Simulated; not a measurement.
**Defect states of F on the Cl site in SrCl2**

Wanted: localised states, quasiparticle levels and excitons of F on the Cl site in SrCl2.

Main program and level: unnamed code; LDA, HSE06 and G0W0 in a supercell, plane waves, PAW.

This is a report of a sequence of runs, with most program output left out.

**1. The starting structure**

The cell holds 24 atoms: 8 Sr, 1 F and 15 Cl. Its edges and angles: a = 9.867 Å, b = 9.867 Å, c = 9.867 Å, α = 60.0°, β = 60.0°, γ = 60.0°. It derives from SrCl2. Nearest the centre at fractional (0.125, 0.125, 0.125): F9 at 0.00 Å, Sr3 at 2.87 Å, Sr2 at 2.87 Å, Sr1 at 2.87 Å, Sr5 at 2.87 Å, Cl19 at 3.44 Å, Cl18 at 3.44 Å, Cl21 at 3.44 Å.

The structure was relaxed with LDA (ions only). The runs that relaxed it are not among those shown.

**2. The perfect supercell: LDA**

This step: DFT, LDA, plane waves, PAW; PAW set soft_1.

input.yaml

```yaml
crystal:
  lattice:
    - [0.0, 6.9767, 6.9767]
    - [6.9767, 0.0, 6.9767]
    - [6.9767, 6.9767, 0.0]
  atoms:
    - { symbol: Sr, position: [0.0, 0.0, 0.0] }
    - { symbol: Sr, position: [0.0, 0.0, 0.5] }
    - { symbol: Sr, position: [0.0, 0.5, 0.0] }
    - { symbol: Sr, position: [0.0, 0.5, 0.5] }
    - { symbol: Sr, position: [0.5, 0.0, 0.0] }
    - { symbol: Sr, position: [0.5, 0.0, 0.5] }
    - { symbol: Sr, position: [0.5, 0.5, 0.0] }
    - { symbol: Sr, position: [0.5, 0.5, 0.5] }
    - { symbol: Cl, position: [0.125, 0.125, 0.125] }
    - { symbol: Cl, position: [0.125, 0.125, 0.625] }
    - { symbol: Cl, position: [0.125, 0.625, 0.125] }
    - { symbol: Cl, position: [0.125, 0.625, 0.625] }
    - { symbol: Cl, position: [0.625, 0.125, 0.125] }
    - { symbol: Cl, position: [0.625, 0.125, 0.625] }
    - { symbol: Cl, position: [0.625, 0.625, 0.125] }
    - { symbol: Cl, position: [0.625, 0.625, 0.625] }
    - { symbol: Cl, position: [0.375, 0.375, 0.375] }
    - { symbol: Cl, position: [0.375, 0.375, 0.875] }
    - { symbol: Cl, position: [0.375, 0.875, 0.375] }
    - { symbol: Cl, position: [0.375, 0.875, 0.875] }
    - { symbol: Cl, position: [0.875, 0.375, 0.375] }
    - { symbol: Cl, position: [0.875, 0.375, 0.875] }
    - { symbol: Cl, position: [0.875, 0.875, 0.375] }
    - { symbol: Cl, position: [0.875, 0.875, 0.875] }
kpoints:
  mp_grid: { grid: [2, 2, 2] }
hamiltonian:
  xc: lda
  pseudopotentials: { kind: paw, paw: { folder: soft_1 }, xc_functional: pbe }
scf:
  occupations: { method: fixed }
  n_extra_bands: 11
output:
  eigenvalues: true
```

Started as:

```sh
dft run input.yaml --threads 8 --pin off --max-ram 17510MiB --backend cpu --events-out ev --progress --plain --runs-dir out
```

It took 1.8 s on 8 threads of Arm Neoverse V2, shared host; peak memory 1.2 GiB.

This step gave:

* gap: 4.882 eV
* valence top at: k = Γ
* conduction bottom at: k = Γ
* least direct gap: 4.882 eV

In a supercell the zone is folded, so edges from different points of the primitive zone can meet at one k.

**3. The perfect supercell: G0W0**

G0W0 replaces the xc potential by the self-energy, built once from these orbitals. Only a window of levels is corrected, while the sums run over the empty bands that the input names. This step takes PAW set soft_1 files.

This step: G0W0 on LDA, plane waves, PAW; PAW set soft_1.

input.yaml, as its differences from that of step 2:

```diff
@@ -37,4 +37,6 @@
   occupations: { method: fixed }
-  n_extra_bands: 11
-output:
-  eigenvalues: true
+gw:
+  n_empty_bands: 808
+  ecut_chi: 90.0
+  qp_bands: [v5, c5]
+  screening: { model: contour_deformation }
```

Wall time 4 min (8 threads); peak memory 8.5 GiB.

This step gave:

```yaml
bands_summed: 904
rpa_eps_infinity_on_this_mesh_eigenvalues: 2.864, 2.864, 2.864
plane_waves_in_the_screening_matrix: 1363
g0w0_gap_on_the_mesh: 7.166 eV
k_of_the_valence_top: 0, 0, 0
k_of_the_conduction_bottom: 0, 0, 0
starting_gap_on_the_mesh: 4.882 eV
least_direct_g0w0_gap_on_the_computed_points: 7.166 eV
```

The gap on the mesh goes from 4.88 eV to 7.17 eV, a correction of +2.28 eV. Between the two edge states, bare exchange in place of the xc potential would open the gap by 8.52 eV, and correlation takes back 6.23 eV.

**4. The perfect supercell: HSE06**

The screened hybrid is the usual rung above semilocal functionals: a quarter of exact exchange, cut off beyond a few ångström.

This step: DFT, HSE06, plane waves, PAW; PAW set soft_1.

input.yaml, as its differences from that of step 3:

```diff
@@ -33,10 +33,8 @@
 hamiltonian:
-  xc: lda
-  pseudopotentials: { kind: paw, paw: { folder: soft_1 }, xc_functional: pbe }
+  xc: hse06
+  pseudopotentials: { kind: paw, paw: { folder: soft_1 } }
 scf:
   occupations: { method: fixed }
-gw:
-  n_empty_bands: 808
-  ecut_chi: 90.0
-  qp_bands: [v5, c5]
-  screening: { model: contour_deformation }
+  n_extra_bands: 7
+output:
+  eigenvalues: true
```

Elapsed: 38 s, on 8 threads; peak memory 6.1 GiB.

Numbers from this step:

* gap: 6.621 eV
* valence top at: k = Γ
* conduction bottom at: k = Γ
* least direct gap: 6.621 eV

The gap stands +1.74 eV against LDA.

**5. Is the closed shell lowest? The triplet at this geometry**

This step: DFT, LDA, plane waves, PAW; PAW set soft_1.

input.yaml

```yaml
crystal:
  lattice:
    - [0.0, 6.9767, 6.9767]
    - [6.9767, 0.0, 6.9767]
    - [6.9767, 6.9767, 0.0]
  atoms:
    - { symbol: Sr, position: [0.0060513811, 0.0060513811, 0.0060513811] }
    - { symbol: Sr, position: [0.0060513811, 0.0060513811, 0.4818458567] }
    - { symbol: Sr, position: [0.0060513811, 0.4818458567, 0.0060513811] }
    - { symbol: Sr, position: [0.0033582061, 0.498880598, 0.498880598] }
    - { symbol: Sr, position: [0.4818458567, 0.0060513811, 0.0060513811] }
    - { symbol: Sr, position: [0.498880598, 0.0033582061, 0.498880598] }
    - { symbol: Sr, position: [0.498880598, 0.498880598, 0.0033582061] }
    - { symbol: Sr, position: [0.498880598, 0.498880598, 0.498880598] }
    - { symbol: F, position: [0.125, 0.125, 0.125] }
    - { symbol: Cl, position: [0.1266988134, 0.1266988134, 0.6233011866] }
    - { symbol: Cl, position: [0.1266988134, 0.6233011866, 0.1266988134] }
    - { symbol: Cl, position: [0.1266988134, 0.6233011866, 0.6233011866] }
    - { symbol: Cl, position: [0.6233011866, 0.1266988134, 0.1266988134] }
    - { symbol: Cl, position: [0.6233011866, 0.1266988134, 0.6233011866] }
    - { symbol: Cl, position: [0.6233011866, 0.6233011866, 0.1266988134] }
    - { symbol: Cl, position: [0.625, 0.625, 0.625] }
    - { symbol: Cl, position: [0.375, 0.375, 0.375] }
    - { symbol: Cl, position: [0.3716296387, 0.3716296387, 0.8783703613] }
    - { symbol: Cl, position: [0.3716296387, 0.8783703613, 0.3716296387] }
    - { symbol: Cl, position: [0.3716296387, 0.8783703613, 0.8783703613] }
    - { symbol: Cl, position: [0.8783703613, 0.3716296387, 0.3716296387] }
    - { symbol: Cl, position: [0.8783703613, 0.3716296387, 0.8783703613] }
    - { symbol: Cl, position: [0.8783703613, 0.8783703613, 0.3716296387] }
    - { symbol: Cl, position: [0.875, 0.875, 0.875] }
kpoints:
  mp_grid: { grid: [2, 2, 2] }
hamiltonian:
  xc: lda
  pseudopotentials: { kind: paw, paw: { folder: soft_1 }, xc_functional: pbe }
scf:
  occupations: { method: fermi_dirac, width: 0.01 }
  n_extra_bands: 12
output:
  eigenvalues: true
magnetization:
  spin_polarized: true
  initial_magnetization: 2.0
  spin_locking: { lock_magnetization: hard }
```

Elapsed: 6.7 s, on 8 threads; peak memory 1.9 GiB; 51 s of CPU time.

**6. The defect cell: LDA**

input.yaml, as its differences from that of step 5:

```diff
@@ -36,9 +36,17 @@
 scf:
-  occupations: { method: fermi_dirac, width: 0.01 }
-  n_extra_bands: 12
+  occupations: { method: fixed }
+  n_extra_bands: 11
 output:
   eigenvalues: true
-magnetization:
-  spin_polarized: true
-  initial_magnetization: 2.0
-  spin_locking: { lock_magnetization: hard }
+  band_densities:
+    - { bands: [v5, v5] }
+    - { bands: [v4, v4] }
+    - { bands: [v3, v3] }
+    - { bands: [v2, v2] }
+    - { bands: [v1, v1] }
+    - { bands: [c1, c1] }
+    - { bands: [c2, c2] }
+    - { bands: [c3, c3] }
+    - { bands: [c4, c4] }
+    - { bands: [c5, c5] }
+  volumetric_format: npy
```

Wall time 10 s (8 threads); peak memory 1.5 GiB; 76 s of CPU time.

This step gave:

```yaml
highest_filled_to_lowest_empty_level: 4.680 eV
highest_filled_level_at: k = Γ
lowest_empty_level_at: k = Γ
least_direct_gap: 4.680 eV
```

Levels on the run's own zero; densities are means over the k mesh. Frontier bands, by row:

```csv
band,lowest (eV),highest (eV),share of its density within 3 A of the centre,share of the cell's volume,participation ratio
v5,2.178,2.411,0.0393,0.1667,0.1596
v4,2.178,2.411,0.0393,0.1667,0.1596
v3,2.448,2.73,0.0103,0.1667,0.0463
v2,2.448,2.73,0.013,0.1667,0.0502
v1,2.455,2.73,0.0133,0.1667,0.0529
c1,7.41,8.376,0.2399,0.1667,0.6403
c2,7.869,8.442,0.1801,0.1667,0.566
c3,7.869,8.5,0.2415,0.1667,0.5381
c4,7.869,8.5,0.3287,0.1667,0.5261
c5,8.463,8.565,0.2239,0.1667,0.6241
```

Band density in the ac plane at fractional y = 0.125, through the centre, with atoms of F and Cl within 0.45 Å of it.

Ten steps, logarithmic in the rise over the least value, from '0' (0.00 × 1e-2 Å⁻³) to '9' (3.96 × 1e-2 Å⁻³), each cell a mean:
```
1000000000012211234544321122
1000000000001110012222210011
1000000000000110000111100001
2110000000000121110000000011
4432100000001344332100000123
5665421000012456654210000124
7898753100013578987531000135
7999985310002579999753100135
6998997520001479989975210024
5799998631000258999986410013
3579998641000135799986420001
1356787642011112467876421111
1123455431012210134554311122
1001122210012220001222110012
1000000000000110000000000001
0000000000000111100000000000
0000000000001233321000000000
0000000000012456654210000000
0000000000013578987531000000
0122100000002579999853100000
0134310000002479989975200000
0013420000001258999986410000
0001110000000135799986420000
0000000000011113567776421111
```
Columns run along a (9.9 Å), rows up along c (9.9 Å). Atoms in or near the plane, at fractional coordinates: F at (0.12, 0.12), Cl at (0.13, 0.62), Cl at (0.62, 0.13), Cl at (0.62, 0.62).

Band density in the ac plane at fractional y = 0.125, through the centre, with atoms of F and Cl within 0.45 Å of it.

Values in units of 1e-2 Å⁻³, 13 rows by 16 columns, each cell a mean:
```
0.0 0.0 0.0 0.0 0.0 0.0 0.0 0.1 0.0 0.1 0.2 0.2 0.2 0.1 0.0 0.1
0.0 0.0 0.0 0.0 0.0 0.0 0.0 0.0 0.0 0.0 0.0 0.0 0.0 0.0 0.0 0.0
0.3 0.3 0.1 0.0 0.0 0.0 0.0 0.1 0.3 0.3 0.1 0.0 0.0 0.0 0.0 0.1
1.3 2.3 1.4 0.3 0.0 0.0 0.0 0.3 1.5 2.4 1.2 0.3 0.0 0.0 0.0 0.3
1.5 3.3 3.0 1.9 0.2 0.0 0.0 0.2 1.8 3.4 2.7 1.7 0.3 0.0 0.0 0.2
0.5 2.3 3.4 2.7 0.6 0.1 0.0 0.0 0.4 2.2 3.4 2.8 0.6 0.1 0.0 0.1
0.0 0.3 0.8 0.8 0.3 0.1 0.0 0.1 0.0 0.2 0.7 0.9 0.4 0.1 0.0 0.1
0.0 0.0 0.0 0.1 0.0 0.0 0.0 0.1 0.0 0.0 0.0 0.1 0.0 0.0 0.0 0.0
0.0 0.0 0.0 0.0 0.0 0.0 0.0 0.0 0.1 0.0 0.0 0.0 0.0 0.0 0.0 0.0
0.0 0.0 0.0 0.0 0.0 0.0 0.0 0.2 0.7 0.9 0.4 0.1 0.0 0.0 0.0 0.0
0.0 0.1 0.1 0.0 0.0 0.0 0.0 0.3 2.0 3.4 2.7 0.9 0.1 0.0 0.0 0.0
0.0 0.1 0.2 0.0 0.0 0.0 0.0 0.1 1.1 3.2 3.0 2.7 0.5 0.0 0.0 0.0
0.0 0.0 0.0 0.0 0.0 0.0 0.0 0.0 0.2 0.9 1.9 1.7 0.6 0.1 0.0 0.0
```
Columns run along a (9.9 Å), rows up along c (9.9 Å). Atoms in or near the plane, at fractional coordinates: F at (0.12, 0.12), Cl at (0.13, 0.62), Cl at (0.62, 0.13), Cl at (0.62, 0.62).

The triplet lies +5.46 eV from this closed shell.

**7. The defect cell: G0W0, 2×2×2 mesh, 808 empty bands, screening to 90 eV, PAW set soft_1 files**

This step: G0W0 on LDA, plane waves, PAW; PAW set soft_1.

input.yaml, as its differences from that of step 6:

```diff
@@ -37,16 +37,6 @@
   occupations: { method: fixed }
-  n_extra_bands: 11
-output:
-  eigenvalues: true
-  band_densities:
-    - { bands: [v5, v5] }
-    - { bands: [v4, v4] }
-    - { bands: [v3, v3] }
-    - { bands: [v2, v2] }
-    - { bands: [v1, v1] }
-    - { bands: [c1, c1] }
-    - { bands: [c2, c2] }
-    - { bands: [c3, c3] }
-    - { bands: [c4, c4] }
-    - { bands: [c5, c5] }
-  volumetric_format: npy
+gw:
+  n_empty_bands: 808
+  ecut_chi: 90.0
+  qp_bands: [v5, c5]
+  screening: { model: contour_deformation }
```

Elapsed: 4.3 min, on 8 threads; peak memory 7.7 GiB.

Numbers from this step:

| Property | Result |
| --- | --- |
| bands summed | 904 |
| RPA ε∞ on this mesh (eigenvalues) | 2.797, 2.797, 2.797 |
| plane waves in the screening matrix | 1363 |
| q-points in the mesh | 8 |
| G0W0, highest filled to lowest empty level | 7.011 eV |
| k of the highest filled level | 0, 0, 0 |
| k of the lowest empty level | 0, 0, 0 |
| the same at the start | 4.680 eV |
| Z of the highest filled level | 0.7906 |
| Z of the lowest empty level | 0.8520 |
| least direct G0W0 gap on the computed points | 7.011 eV |

The gap on the mesh goes from 4.68 eV to 7.01 eV, a correction of +2.33 eV. Between the two edge states, bare exchange in place of the xc potential would open the gap by 8.54 eV, and correlation takes back 6.21 eV.

**8. The defect cell: HSE06**

This step: DFT, HSE06, plane waves, PAW; PAW set soft_1.

input.yaml, as its differences from that of step 7:

```diff
@@ -33,10 +33,8 @@
 hamiltonian:
-  xc: lda
-  pseudopotentials: { kind: paw, paw: { folder: soft_1 }, xc_functional: pbe }
+  xc: hse06
+  pseudopotentials: { kind: paw, paw: { folder: soft_1 } }
 scf:
   occupations: { method: fixed }
-gw:
-  n_empty_bands: 808
-  ecut_chi: 90.0
-  qp_bands: [v5, c5]
-  screening: { model: contour_deformation }
+  n_extra_bands: 7
+output:
+  eigenvalues: true
```

Run time: 45 s. Hardware: 8 threads; peak memory 6.2 GiB; 5.4 min of CPU time.

Numbers from this step:

```
highest filled to lowest empty level : 6.409 eV
highest filled level at              : k = Γ
lowest empty level at                : k = Γ
least direct gap                     : 6.409 eV
exact-exchange fraction              : 0.25
```

The gap stands +1.73 eV against LDA.

**9. Levels and corrections**

Bands near the gap of the defect cell: share of density within 3 Å of the centre, width over the mesh, and mean G0W0 correction less that of v1. Within a degenerate set only the sum of the shares has meaning.

```csv
band,share near centre,LDA width (eV),mean correction (eV),Z
v5,0.04,0.23,−0.02,0.79
v4,0.04,0.23,−0.02,0.79
v3,0.01,0.28,−0.002,0.79
v2,0.01,0.28,−0.0005,0.79
v1,0.01,0.28,+0.00,0.79
c1,0.24,0.97,+2.57,0.85
c2,0.18,0.57,+2.67,0.84
c3,0.24,0.63,+2.64,0.84
c4,0.33,0.63,+2.60,0.84
c5,0.22,0.10,+2.69,0.84
```

```csv
level,"gap, perfect (eV)","highest filled to lowest empty, defect cell (eV)"
LDA,4.88,4.68
HSE06,6.62,6.41
G0W0,7.17,7.01
```

**10. Summary of results**

| Item | Value |
| --- | --- |
| LDA, defect cell | 4.68 eV |
| HSE06, defect cell | 6.41 eV |
| G0W0, defect cell | 7.01 eV |
| G0W0, perfect cell | 7.17 eV |
| supercell | 24 atoms, 2×2×2 mesh |
| known limits | not at the basis limit; no spin-orbit coupling |

No band shown gathers strongly near the centre, so the defect puts no clear level into the gap. G0W0 opens the host gap by +2.28 eV and the separation of highest filled and lowest empty level in the defect cell by +2.33 eV. Levels are vertical, at one geometry; charge transition levels would need relaxation in each state. The many-body steps are scalar-relativistic: spin-orbit coupling is not in them.

[Paths, hosts, dates, memory and timing lines, banners, echoed tables and standing remarks are left out of the program output.]

[Logs are printed without paths, hosts, clocks, repeated set-up lines and the standing remarks that a program may print on its own settings, such as how far it seeks lower states.]

[Runs of the session that timed out or met a known fault of the program may be left out.]

[Cells called generated may have been cut or substituted from an entry of the Crystallography Open Database or the Materials Project.]

[Hosts, paths, dates, database ids (printed as entryN), source tags and the programs' standing remarks are cut or masked in the printed files.]
